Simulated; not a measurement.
**Bands, cutoff and cost in G0W0 for SrHfO3 (Pm-3m)**

Aim: see how the G0W0 gap of SrHfO3 (Pm-3m) on LDA moves with empty bands and screening cutoff, and what each rung costs.

Method: G0W0 on LDA, plane waves, PAW.

### Step 1. The structure

It takes space group Pm-3m (No. 221, cubic). The conventional cell has a = 4.114 Å, b = 4.114 Å, c = 4.114 Å, α = 90.00°, β = 90.00°, γ = 90.00°. Nearest to Sr lie 12 O at 2.91 Å. Hf has 6 O at 2.06 Å nearest. O has 2 Hf at 2.06 Å and 4 Sr at 2.91 Å nearest. Farther neighbours and most contacts between anions are not listed.

The cell and positions come from the Crystallography Open Database and are kept as given unless a step says otherwise. Spin-orbit coupling is left out unless a step names it. The default PAW set here is soft_1. Its files were made with PBE; for other functionals the partial waves and projectors stay those of PBE.

### Step 2. 90 empty bands, screening to 69 eV

Now the one-shot GW correction: screening in the RPA, then the self-energy of the levels asked for.

The input, input.yaml:

```yaml
crystal:
  lattice:
    - [4.1138, 0.0, 0.0]
    - [0.0, 4.1138, 0.0]
    - [0.0, 0.0, 4.1138]
  atoms:
    - { symbol: Sr, position: [0.5, 0.5, 0.5] }
    - { symbol: Hf, position: [0.0, 0.0, 0.0] }
    - { symbol: O, position: [0.5, 0.0, 0.0] }
    - { symbol: O, position: [0.0, 0.5, 0.0] }
    - { symbol: O, position: [0.0, 0.0, 0.5] }
kpoints:
  mp_grid: { grid: [4, 4, 4] }
hamiltonian:
  xc: lda
  pseudopotentials: { kind: paw, paw: { folder: "./paw" } }
scf:
  occupations: { method: fixed }
gw:
  n_empty_bands: 90
  ecut_chi: 69
  qp_bands: [v2, c2]
  qp_kpoints: band_edges
  screening: { model: contour_deformation }
```

On the command line:

```console
dft run input.yaml --threads 3 --pin off --max-ram 92160MiB --backend cuda --events-out ev --progress --plain --runs-dir out --devices 1 --max-vram 13GiB
```

Numbers of over 12 decimals in the logs are rounded to 6 here.

Log:

```text
Warning: <dir> the record states the generating functional pbe (its physics header spells it `PBE`), which answers neither for hamiltonian.xc's functional nor for the lda family's — results may be inconsistent (PPs are generated against a specific XC)
Warning: <dir> the record states the generating functional pbe (its physics header spells it `PBE`), which answers neither for hamiltonian.xc's functional nor for the lda family's — results may be inconsistent (PPs are generated against a specific XC)
Warning: <dir> the record states the generating functional pbe (its physics header spells it `PBE`), which answers neither for hamiltonian.xc's functional nor for the lda family's — results may be inconsistent (PPs are generated against a specific XC)
GPUs: using 1 of 1 available (devices: 1).
Engine: dft, x86_64-unknown-linux-gnu
Pseudopotentials: kind: paw
Pseudopotential: Sr, paw, valence charge 10, recommended cutoff 420 eV (normal), <dir>
Pseudopotential: Hf, paw, valence charge 26, recommended cutoff 420 eV (normal), <dir>
Pseudopotential: O, paw, valence charge 6, recommended cutoff 420 eV (normal), <dir>
Functional definition: SPW92
  exchange = slater_x
  correlation = pw_c
device memory: the entry about to start is reckoned to put 1.1 GiB on a device that reports 78.5 GiB free (of which the cap on the GPU budget leaves the run 13.0 GiB)
GPU FFT provider: cuFFT
GPU libraries: cuBLAS 13.8.2, cuFFT 12.4.0, cuSOLVER 12.3.4
Crystal: 5 atoms, lattice volume = 69.619 Å³
Basis set: ecut = 420 eV, 1357 PW (Γ)
Bands: 33, of which v1, the nominal top of the filled ones, is band 27 counted from 1 (26 counted from 0)
Symmetry: 48 space group operations
Space group: Pm-3m (ITA 221), of the structure as read, at distance tolerance 4.1e-5 Å
k-points: 10 of 64
Non-local potential: Sr, projectors of the file, l = 0: 3, l = 1: 2, l = 2: 2
Non-local potential: Hf, projectors of the file, l = 0: 3, l = 1: 2, l = 2: 2, l = 3: 3
Non-local potential: O, projectors of the file, l = 0: 2, l = 1: 2, l = 2: 1
PAW form: soft (Blöchl's): semilocal exchange-correlation on the pseudo side does not see the compensation charge
PAW frozen core: Sr, regenerated for the run's functional, and the local potential with it (the file was generated under x = pbe(κ = 0.804, μ = 0.219515), c = pbe(β = 0.066725))
PAW frozen core: Hf, regenerated for the run's functional, and the local potential with it (the file was generated under x = pbe(κ = 0.804, μ = 0.219515), c = pbe(β = 0.066725))
PAW frozen core: O, regenerated for the run's functional, and the local potential with it (the file was generated under x = pbe(κ = 0.804, μ = 0.219515), c = pbe(β = 0.066725))
PAW one-centre angular grid: Sr, 110 points (default); XC on 64 Gauss nodes
PAW one-centre angular grid: Hf, 590 points (default); XC on 64 Gauss nodes
PAW one-centre angular grid: O, 110 points (default); XC on 64 Gauss nodes
Initial density: superposition of atomic densities (chi_scale 0.1, normalization cell, long waves kept (reshape's long-wave potential 0.00 eV rms))
Initial wavefunctions: pseudopotential atomic-orbital guess
GPU buffer pool allocated for 27000 grid points (all kernels)
GPU transforms: local potential and band sums: pruned to the plane-wave sphere, on 27×27×27
Functional: x = slater, c = lda
SCF iter   1: F=—  HF=-20598.510228 eV  |F-HF|=—  |Δ(HF+E_count)|=         —  Δρ=9.21e-2  dr2=4.90e0  ethr=3.10e-3  ⟨swp⟩=5.1  Hψ=1218  notcnv=0  defer=30
preconditioner: auto → Resta (q_TF=auto, 2.615 Å⁻¹)  ε∞=4.7  [insulator: Δε(μ)=2.129 eV  Ē_g=15.412 eV  n_scr=18 (ndim 8)  ℏωp=29.5 eV  f_vac=0.000  ε∞_Penn≈4.7]
SCF iter   2: F=—  HF=-20597.357231 eV  |F-HF|=—  |Δ(HF+E_count)|=    1.15e0  Δρ=3.39e-2  dr2=7.02e-1  ethr=3.10e-3  ⟨swp⟩=2.9  Hψ=739  notcnv=0  defer=31
SCF iter   3: F=—  HF=-20597.165274 eV  |F-HF|=—  |Δ(HF+E_count)|=   1.92e-1  Δρ=1.84e-2  dr2=2.08e-1  ethr=1.30e-3  ⟨swp⟩=2.0  Hψ=508  notcnv=0  defer=33
SCF iter   4: F=—  HF=-20597.118260 eV  |F-HF|=—  |Δ(HF+E_count)|=   4.70e-2  Δρ=5.76e-3  dr2=1.22e-2  ethr=3.85e-4  ⟨swp⟩=3.1  Hψ=633  notcnv=0  defer=36
SCF iter   5: F=—  HF=-20597.122392 eV  |F-HF|=—  |Δ(HF+E_count)|=   4.13e-3  Δρ=2.17e-3  dr2=2.86e-3  ethr=2.26e-5  ⟨swp⟩=2.1  Hψ=565  notcnv=0  defer=37
SCF iter   6: F=—  HF=-20597.121548 eV  |F-HF|=—  |Δ(HF+E_count)|=   8.44e-4  Δρ=3.79e-4  dr2=1.03e-4  ethr=5.29e-6  ⟨swp⟩=2.1  Hψ=607  notcnv=0  defer=37
SCF iter   7: F=—  HF=-20597.121632 eV  |F-HF|=—  |Δ(HF+E_count)|=   8.38e-5  Δρ=1.38e-4  dr2=1.28e-5  ethr=1.92e-7  ⟨swp⟩=2.2  Hψ=598  notcnv=0  defer=33
SCF iter   8: F=—  HF=-20597.121635 eV  |F-HF|=—  |Δ(HF+E_count)|=   3.27e-6  Δρ=4.13e-5  dr2=1.27e-6  ethr=2.37e-8  ⟨swp⟩=2.0  Hψ=539  notcnv=0  defer=24
SCF iter   9: F=-20597.121635 eV  HF=-20597.121635 eV  |F-HF|=4.68e-8  |Δ(HF+E_count)|=   3.58e-9  Δρ=8.65e-6  dr2=6.30e-8  ethr=1.85e-10  ⟨swp⟩=10.1  Hψ=1615  notcnv=0
SCF 1 converged in 9 iterations: F = -20597.121635 eV  dr2 = 6.30e-8
  greatest PAW one-centre occupation: 0.998 electrons in one spin orbital (limit 2), on the Hf atom at site 1 (counted from 0), in its partial waves of l = 3
device memory: the entry about to start is reckoned to put 1.5 GiB on a device that reports 77.9 GiB free (of which the cap on the GPU budget leaves the run 13.0 GiB)
NSCF: frozen V_eff on 10 k-points
the band table was solved once the SCF had ended and its energy, with any forces and stress, was formed, with the checks that follow a solve (1444 applications of the Hamiltonian). They found nothing against the state; the energy, forces and stress were not computed again (output.eigenvalues in the input reference)
device memory: the entry about to start is reckoned to put 2.0 GiB on a device that reports 77.5 GiB free (of which the cap on the GPU budget leaves the run 13.0 GiB)
NSCF: frozen V_eff on 10 k-points
G₀W₀ screening: q 1/10
[... further progress lines ...]
SCF converged after 9 iterations
Free energy (F): -20597.121635 eV
Harris-Foulkes:  -20597.121635 eV  (|F-HF|=4.68e-8)
Internal energy: -20597.121635 eV  (E = F + TS)
E sigma→0 (E₀):  -20597.121635 eV
Fermi energy:    10.024861 eV
--- Per-component energies (eV) ---
  E_band       = -169.301173
  E_kinetic    = 1142.345066
  E_local      = -9547.436490  (includes V_loc(G=0)·N_el)
  E_nonlocal   = 479.118148
  E_hartree    = 4346.843418
  E_xc         = -650.121963
  E_vxc        = -683.369512  (∫ρ·V_xc dr)
  E_paw        = -10506.986606  (= ΣΔE_a)
  E_vpaw       = -253.640357  (= ΣTr[D̂ρ^β])
  E_aug_tail   = 0.002473  (compensation charges beyond the density's cutoff)
  E_ewald      = -5863.927668
  E_core_change = 3.041987  (= ΣΔE_core)
  E_smearing   = -0.000000  (= −TS)
  E_closure    = -0.000000  (closes the sum)
  Σ components = -20597.121635   (vs F -20597.121635, Δ=0.00e0)
--- Band table (eV; the first three rows and the last of 10) ---
  k-point 0: bands = [... 23 lower, 9.0500, 9.8362, 9.8362, 9.8362, 13.6639, 13.6639, 13.6639, 14.5000, ... 2 higher]
  k-point 1: bands = [... 23 lower, 8.5163, 8.6845, 9.6996, 9.6996, 13.9101, 14.9759, 14.9759, 15.5409, ... 2 higher]
  k-point 2: bands = [... 23 lower, 7.9931, 8.3731, 9.6301, 9.6301, 14.2264, 16.4163, 16.5255, 16.5255, ... 2 higher]
  k-point 9: bands = [... 23 lower, 6.5012, 10.0249, 10.0249, 10.0249, 16.1883, 16.1883, 16.1883, 18.1515, ... 2 higher]
--- G₀W₀: contour deformation, 6 samples at zero and on the imaginary axis and 1 off it, 64 q-points, 90 empty bands' worth ---
  eigenvalues of the whole cell's RPA ε∞ on this k-mesh (on a slab, of 1 + 4πα/V) = 4.4820, 4.4820, 4.4820; static W/v taken at q = 0 is 0.223117
  bands read: the sum over 117 bands ends inside a degenerate multiplet in 2 slots, whose members it reads at an even weight; the widest, k=1: bands 117 to 118 (counted from 1) at 1/2 each
  gw.qp_kpoints: band_edges: 7 of 10 stored k-points solved, in 1 pass; an edge of the gap read off the rows below is read off those points alone
    valence top: of the k-points left out ik 6 came nearest to being solved in a further pass, in band 27 (counted from 1, as in the quasiparticle table): it holds the edge there only if its correction is more favourable than any solved in that band by at least 0.515 eV; those differ by 0.095 eV
    conduction bottom: of the k-points left out ik 3 came nearest to being solved in a further pass, in band 28 (counted from 1, as in the quasiparticle table): it holds the edge there only if its correction is more favourable than any solved in that band by at least 1.481 eV; those differ by 0.344 eV
    ik  band        ε_KS         Σx   Σc(E_QP)       V_xc       Z   E_QP_lin       E_QP  E_QP is
     0    26      9.8362   -27.9716     4.9051   -22.7656  0.7680     9.5343     9.5353  root
     0    27      9.8362   -27.9716     4.9051   -22.7656  0.7680     9.5343     9.5353  root
     0    28     13.6639    -9.7614    -4.2556   -15.5334  0.8284    15.2020    15.1803  root
     0    29     13.6639    -9.7614    -4.2556   -15.5334  0.8284    15.2020    15.1803  root
     1    26      9.6996   -27.8594     4.9122   -22.6297  0.7679     9.3809     9.3821  root
     1    27      9.6996   -27.8594     4.9122   -22.6297  0.7679     9.3809     9.3821  root
     1    28     13.9101   -10.0615    -4.3251   -15.9351  0.8263    15.4820    15.4586  root
     1    29     14.9759   -11.3810    -4.2342   -17.2559  0.8132    16.6464    16.6166  root
     2    26      9.6301   -27.8796     4.9441   -22.6055  0.7676     9.2986     9.3000  root
     2    27      9.6301   -27.8796     4.9441   -22.6055  0.7676     9.2986     9.3000  root
     2    28     14.2264   -10.6017    -4.4254   -16.6234  0.8226    15.8490    15.8226  root
     2    29     16.4163    -8.4178    -4.2908   -14.2316  0.8195    17.9656    17.9393  root
     5    26      9.1597   -28.1126     5.0813   -22.6453  0.7684     8.7718     8.7737  root
     5    27      9.9527   -25.4512     4.6436   -20.5605  0.7613     9.7049     9.7057  root
     5    28     16.4561   -13.2132    -4.4949   -19.5597  0.7909    18.3585    18.3077  root
     5    29     16.4561   -13.2132    -4.4949   -19.5597  0.7909    18.3585    18.3077  root
     7    26      9.3356   -24.7295     4.6081   -19.7643  0.7605     8.9768     8.9785  root
     7    27      9.5961   -25.0925     4.6388   -20.1370  0.7605     9.2781     9.2793  root
     7    28     15.8909   -11.2671    -4.4386   -17.3739  0.8084    17.5937    17.5591  root
     7    29     16.3317    -9.5938    -4.5013   -15.7205  0.8148    17.9896    17.9571  root
     8    26      9.4591   -24.9132     4.6228   -19.9504  0.7606     9.1176     9.1191  root
     8    27      9.9884   -25.5422     4.6527   -20.6485  0.7613     9.7466     9.7473  root
     8    28     16.4707    -7.9959    -4.4539   -14.0226  0.8271    18.0713    18.0434  root
     8    29     16.5236   -10.6249    -4.4259   -16.7479  0.8077    18.2576    18.2207  root
     9    26     10.0249   -25.6385     4.6635   -20.7402  0.7613     9.7893     9.7899  root
     9    27     10.0249   -25.6385     4.6635   -20.7402  0.7613     9.7893     9.7899  root
     9    28     16.1883    -7.6165    -4.4032   -13.5270  0.8313    17.7197    17.6955  root
     9    29     16.1883    -7.6165    -4.4032   -13.5270  0.8313    17.7197    17.6955  root
```

It took 20 s on 1 × NVIDIA H100 80GB HBM3 (shared by 6 runs) with 3 threads of AMD EPYC 7R13 (Zen 3), shared host; peak memory 1 GiB.

Reading the cycles: dr2 is the Hartree energy of the density residual (eV), the measure of convergence; HF is the Harris–Foulkes estimate of the energy, which meets the free energy F at convergence.

This step gave:

```yaml
bands_summed: 117
rpa_eps_infinity_on_this_mesh_eigenvalues: 4.482, 4.482, 4.482
plane_waves_in_the_screening_matrix: 81
q_points_in_the_mesh: 64
g0w0_gap_on_the_mesh: 5.390 eV
k_of_the_valence_top: -0.5, -0.5, -0.5
k_of_the_conduction_bottom: 0, 0, 0
starting_gap_on_the_mesh: 3.639 eV
z_at_the_valence_top: 0.7613
z_at_the_conduction_bottom: 0.8284
least_direct_g0w0_gap_on_the_computed_points: 5.645 eV
```

The gap on the mesh goes from 3.64 eV to 5.39 eV, a correction of +1.75 eV. Between the two edge states, bare exchange in place of the xc potential would open the gap by 10.67 eV, and correlation takes back 8.92 eV.

### Step 3. 256 empty bands, screening to 138 eV

Another rung: the empty bands reach about as high as the screening cutoff, so the two stay in balance.

input.yaml: that of step 2 with these lines changed.

```diff
@@ -19,4 +19,4 @@
 gw:
-  n_empty_bands: 90
-  ecut_chi: 69
+  n_empty_bands: 256
+  ecut_chi: 138
   qp_bands: [v2, c2]
```

Log:

```text
[...]
GPUs: using 1 of 1 available (devices: 1).
[...]
GPU FFT provider: cuFFT
GPU libraries: cuBLAS 13.8.2, cuFFT 12.4.0, cuSOLVER 12.3.4
Crystal: 5 atoms, lattice volume = 69.619 Å³
Basis set: ecut = 420 eV, 1357 PW (Γ)
Bands: 33, of which v1, the nominal top of the filled ones, is band 27 counted from 1 (26 counted from 0)
Symmetry: 48 space group operations
[...]
k-points: 10 of 64
[...]
GPU buffer pool allocated for 27000 grid points (all kernels)
[...]
SCF iter   1: F=—  HF=-20598.510228 eV  |F-HF|=—  |Δ(HF+E_count)|=         —  Δρ=9.21e-2  dr2=4.90e0  ethr=3.10e-3  ⟨swp⟩=5.1  Hψ=1218  notcnv=0  defer=30
[...]
SCF iter   9: F=-20597.121635 eV  HF=-20597.121635 eV  |F-HF|=4.68e-8  |Δ(HF+E_count)|=   3.58e-9  Δρ=8.65e-6  dr2=6.30e-8  ethr=1.85e-10  ⟨swp⟩=10.1  Hψ=1615  notcnv=0
SCF 1 converged in 9 iterations: F = -20597.121635 eV  dr2 = 6.30e-8
[...]
NSCF: frozen V_eff on 10 k-points
[...]
G₀W₀ screening: q 1/10
[... further progress lines ...]
SCF converged after 9 iterations
Free energy (F): -20597.121635 eV
[...]
Internal energy: -20597.121635 eV  (E = F + TS)
E sigma→0 (E₀):  -20597.121635 eV
Fermi energy:    10.024861 eV
[...]
--- Band table (eV; the first three rows and the last of 10) ---
  k-point 0: bands = [... 23 lower, 9.0500, 9.8362, 9.8362, 9.8362, 13.6639, 13.6639, 13.6639, 14.5000, ... 2 higher]
  k-point 1: bands = [... 23 lower, 8.5163, 8.6845, 9.6996, 9.6996, 13.9101, 14.9759, 14.9759, 15.5409, ... 2 higher]
  k-point 2: bands = [... 23 lower, 7.9931, 8.3731, 9.6301, 9.6301, 14.2264, 16.4163, 16.5255, 16.5255, ... 2 higher]
  k-point 9: bands = [... 23 lower, 6.5012, 10.0249, 10.0249, 10.0249, 16.1883, 16.1883, 16.1883, 18.1515, ... 2 higher]
[...]
0    26      9.8362   -27.9716     4.5725   -22.7656  0.7624     9.1980     9.2027  root
     0    27      9.8362   -27.9716     4.5725   -22.7656  0.7624     9.1980     9.2027  root
     0    28     13.6639    -9.7614    -4.5499   -15.5334  0.8256    14.8996    14.8860  root
     0    29     13.6639    -9.7614    -4.5499   -15.5334  0.8256    14.8996    14.8860  root
     1    26      9.6996   -27.8594     4.5819   -22.6297  0.7625     9.0468     9.0519  root
     1    27      9.6996   -27.8594     4.5819   -22.6297  0.7625     9.0468     9.0519  root
     1    28     13.9101   -10.0615    -4.6290   -15.9351  0.8232    15.1694    15.1547  root
     1    29     14.9759   -11.3810    -4.5688   -17.2559  0.8089    16.3002    16.2820  root
[...]
9    26     10.0249   -25.6385     4.3410   -20.7402  0.7536     9.4636     9.4675  root
     9    27     10.0249   -25.6385     4.3410   -20.7402  0.7536     9.4636     9.4675  root
     9    28     16.1883    -7.6165    -4.6367   -13.5270  0.8290    17.4787    17.4621  root
     9    29     16.1883    -7.6165    -4.6367   -13.5270  0.8290    17.4787    17.4621  root
```

Elapsed: 21 s, on 1 × NVIDIA H100 80GB HBM3 (shared by 6 runs) with 3 threads; peak memory 1.2 GiB; 8.4 s of CPU time.

This step gave:

```yaml
bands_summed: 283
rpa_eps_infinity_on_this_mesh_eigenvalues: 4.443, 4.443, 4.443
plane_waves_in_the_screening_matrix: 251
q_points_in_the_mesh: 64
g0w0_gap_on_the_mesh: 5.419 eV
k_of_the_valence_top: -0.5, -0.5, -0.5
k_of_the_conduction_bottom: 0, 0, 0
starting_gap_on_the_mesh: 3.639 eV
z_at_the_valence_top: 0.7536
z_at_the_conduction_bottom: 0.8256
least_direct_g0w0_gap_on_the_computed_points: 5.683 eV
```

Against the run with 4×4×4 mesh, 90 empty bands, screening to 69 eV, the gap moves by +0.03 eV.

### Step 4. 551 empty bands, screening to 230 eV

input.yaml: that of step 3 with these lines changed.

```diff
@@ -19,4 +19,4 @@
 gw:
-  n_empty_bands: 256
-  ecut_chi: 138
+  n_empty_bands: 551
+  ecut_chi: 230.0
   qp_bands: [v2, c2]
```

Log:

```text
[...]
GPUs: using 1 of 1 available (devices: 1).
[...]
GPU FFT provider: cuFFT
GPU libraries: cuBLAS 13.8.2, cuFFT 12.4.0, cuSOLVER 12.3.4
Crystal: 5 atoms, lattice volume = 69.619 Å³
Basis set: ecut = 420 eV, 1357 PW (Γ)
Bands: 33, of which v1, the nominal top of the filled ones, is band 27 counted from 1 (26 counted from 0)
Symmetry: 48 space group operations
[...]
k-points: 10 of 64
[...]
1    29     14.9759   -11.3810    -4.7140   -17.2559  0.8076    16.1509    16.1368  root
[...]
9    26     10.0249   -25.6385     4.1251   -20.7402  0.7496     9.2439     9.2516  root
     9    27     10.0249   -25.6385     4.1251   -20.7402  0.7496     9.2439     9.2516  root
     9    28     16.1883    -7.6165    -4.7538   -13.5270  0.8282    17.3585    17.3450  root
     9    29     16.1883    -7.6165    -4.7538   -13.5270  0.8282    17.3585    17.3450  root
[key lines of the parts left out:]
SCF converged after 9 iterations
Free energy (F): -20597.121635 eV
Fermi energy:    10.024861 eV
```

It took 14 s on 1 × NVIDIA H100 80GB HBM3 (shared by 6 runs) with 3 threads; peak memory 1.6 GiB; 14 s of CPU time.

Numbers from this step:

```yaml
bands_summed: 578
rpa_eps_infinity_on_this_mesh_eigenvalues: 4.422, 4.422, 4.422
plane_waves_in_the_screening_matrix: 515
g0w0_gap_on_the_mesh: 5.518 eV
k_of_the_valence_top: -0.5, -0.5, -0.5
k_of_the_conduction_bottom: 0, 0, 0
starting_gap_on_the_mesh: 3.639 eV
least_direct_g0w0_gap_on_the_computed_points: 5.795 eV
```

Against the run with 4×4×4 mesh, 256 empty bands, screening to 138 eV, the gap moves by +0.10 eV.

[end of part 1 of 2]

[Paths, hosts, dates, memory and timing lines, banners, echoed tables and standing remarks are left out of the program output.]

[Logs are printed without paths, hosts, clocks, repeated set-up lines and the standing remarks that a program may print on its own settings, such as how far it seeks lower states.]

[Runs of the session that timed out or met a known fault of the program may be left out.]

[Cells called generated may have been cut or substituted from an entry of the Crystallography Open Database or the Materials Project.]

[Hosts, paths, dates, database ids (printed as entryN), source tags and the programs' standing remarks are cut or masked in the printed files.]
